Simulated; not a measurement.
Records of electronic-structure calculations.

### ZrBr (model structure) sheet: optical absorption

The cell holds 4 atoms: 2 Zr and 2 Br. Its edges and angles: a = 3.534 Å, b = 3.534 Å, c = 21.130 Å, α = 90.0°, β = 90.0°, γ = 60.0°. All Cl replaced by Br in a single layer of ZrCl. Vacuum lies along c.

```xyz
4
Lattice="3.5343 0.0000 0.0000 1.7672 3.0608 0.0000 0.0000 0.0000 21.1300" Properties=species:S:1:pos:R:3
Zr    1.7672    1.0203   11.7370
Zr    3.5343    2.0406    9.3930
Br    0.0000    0.0000    7.5017
Br    0.0000    0.0000   13.6283
```

* method: DFT, PBE, plane-wave PAW, default files, scalar-relativistic, independent-particle optical response without local fields (and 2 further levels or steps)
* program: unnamed code
* settings of one run: response mesh 21×21×1, line width 0.1 eV, carrier damping 0.05 eV, cutoff 420 eV, Fermi-Dirac occupations, smearing width 0.05 eV, geometry relaxed
* cost: 3 runs, 66 s in all on 4 threads of Intel Xeon Platinum 8559C (Emerald Rapids), shared host (the runs of this entry)
* notes: Values taken over the cell’s volume include its vacuum. The program’s warnings: optics band completion and optics on partly filled bands. Bands touch or overlap by little at this level, so the carriers are few and their weight hangs on smearing, mesh and functional. The Fermi-Dirac width of 0.05 eV acts as an electron temperature of 580 K in the carriers’ term. The carriers’ damping of 0.05 eV is typed, not computed; it shapes the response at the lowest energies. The run has no spin polarisation; magnetic order or correlation, untested here, could change the spectrum.
* gap on the path: 0 eV
* strongest absorbance peak: 2.71 eV
* peak absorbance: 26.1 %

At this level (PBE, independent particles) the ZrBr sheet is metallic or nearly so and absorbs 10.4 % of green light at normal incidence. In the base run the highest peak of the absorbance, the carriers’ rise at the lowest energies apart, is 26.1 % of normally incident light, at 2.71 eV (E ∥ x, up to 15 eV).

[Logs are printed without paths, hosts, clocks, repeated set-up lines and the standing remarks that a program may print on its own settings, such as how far it seeks lower states.]

[Hosts, paths, dates, database ids (printed as entryN), source tags and the programs' standing remarks are cut or masked in the printed files.]
